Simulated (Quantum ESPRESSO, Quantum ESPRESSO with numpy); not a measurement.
## ZrO2 (Cubic zirconia): |S| of holes against n = N_ionised, fitted and tested on a withheld row

The database entry behind the starting cell differs from later determinations by our own check (about 0.5 % short), so it need not match the best structure at ambient conditions.

System: ZrO2 (Cubic zirconia), 1 Zr and 2 O in the cell, space group Fm-3m. Cell as run: a = 3.585, b = 3.585, c = 3.585 Å, angles 60.0, 60.0, 60.0°, 3 atoms. From the study “What limits the mobility in ZrO2 (Cubic zirconia)”.

Method: DFT PBE, scalar-relativistic, plane waves, PseudoDojo norm-conserving pseudopotentials (Quantum ESPRESSO 7.5). Settings shared by all rows: cutoff 84 Ry, fixed occupations. The continuum model cannot tell whether a carrier traps itself on a few atoms, as holes do in many halides and oxides. Two models stand side by side: the polaron model dresses the carrier and counts polar modes alone, while the relaxation-time model keeps the bare mass and adds acoustic and impurity scattering, so their mobilities need not agree. Hellwarth's formula also reads low where kT is well under the phonon energy, by about 3kT/2ħω. These are closed-form models on parabolic, isotropic bands, good for trends.

Parabolic valleys; elastic rates added, polar scattering with in-scattering (Rode's ladder).

Results; the value marked ? is withheld:

| n = N_ionised (cm⁻³) | \|S\| of holes (μV/K) |
| --- | --- |
| 1.000e15 | 1182 |
| 1.000e16 | ? |
| 1.000e17 | 785 |
| 1.000e18 | 588 |
| 1.000e19 | 394 |
| 1.000e20 | 201 |

**Question.** Fit the rows given and predict the |S| of holes at n = N_ionised = 1.000e16 cm⁻³.

**Law.** For a non-degenerate semiconductor the Seebeck coefficient moves by (k/e) ln 10 = 198 μV/K for each decade of carriers, a straight line in log10 n. Only rows with |S| over 200 μV/K (a picked bound, near the onset of degeneracy) and past any maximum of |S| are used. In symbols, S = c0 + c1 log10 n, with |S| of holes in μV/K.

**Fit.** Least squares on 5 rows: the means are 17.8 for log10 n and 630 for the value; the sums about the means are Sxx = 14.8 and Sxy = -2905. So c1 = Sxy/Sxx = -196.28 and c0 = 630 − c1 × 17.8 = 4123.85.

| n = N_ionised (cm⁻³) | log10 n | computed | fit | computed − fit |
| --- | --- | --- | --- | --- |
| 1.000e15 | 15 | 1182 | 1179.7 | 2.3 |
| 1.000e17 | 17 | 785 | 787.1 | -2.1 |
| 1.000e18 | 18 | 588 | 590.8 | -2.8 |
| 1.000e19 | 19 | 394 | 394.5 | -0.5 |
| 1.000e20 | 20 | 201 | 198.3 | 2.7 |

The slope is -196 μV/K a decade, 99 % of the non-degenerate 198.

**Prediction.** At n = N_ionised = 1.000e16 cm⁻³, log10 n = 16, so the law predicts 983.4 μV/K. The computed value is 983 μV/K, within one unit of its last digit of the prediction. The row lies between fitted rows, so this is an interpolation. The miss is of the size of the rounding of the printed values.

Measured cost of this study's runs, whether or not they are used above (PBE, ZrO2, 3 atoms, cutoff 84 Ry), on shared hosts:

| program | run | k-mesh | dense mesh | hardware | runs | wall time |
| --- | --- | --- | --- | --- | --- | --- |
| Quantum ESPRESSO's pw.x | SCF | 6×6×6 | – | 8 MPI ranks of Intel Xeon 6975P-C (Granite Rapids) | 5 | 2.3 to 4 s each |
| Quantum ESPRESSO's pw.x | SCF | 8×8×8 | – | 8 MPI ranks of Intel Xeon 6975P-C (Granite Rapids) | 1 | 4.2 s |
| Quantum ESPRESSO's pw.x | states at fixed density | 20×20×20 | 20×20×20 | 8 MPI ranks of Intel Xeon 6975P-C (Granite Rapids) | 1 | 8.5 s |
| Quantum ESPRESSO's pw.x | bands at fixed density | – | – | 8 MPI ranks of Intel Xeon 6975P-C (Granite Rapids) | 9 | 1.7 to 9.4 s each |
| Quantum ESPRESSO's pw.x | relaxation of atoms | 6×6×6 | – | 8 MPI ranks of Intel Xeon 6975P-C (Granite Rapids) | 2 | 7.8 to 8.3 s each |
| Quantum ESPRESSO's ph.x | phonons by linear response | 8×8×8 | – | 8 MPI ranks of Intel Xeon 6975P-C (Granite Rapids) | 1 | 46 s |
| Quantum ESPRESSO's dynmat.x | zone-centre modes, IR and Raman | 8×8×8 | – | 1 thread of Intel Xeon 6975P-C (Granite Rapids) | 2 | 0.63 to 0.64 s each |

Each time is that of one step. Some steps read the files of earlier runs, which need not all be listed here.

[Hosts, paths, dates, database ids (printed as entryN), source tags and the programs' standing remarks are cut or masked in the printed files.]
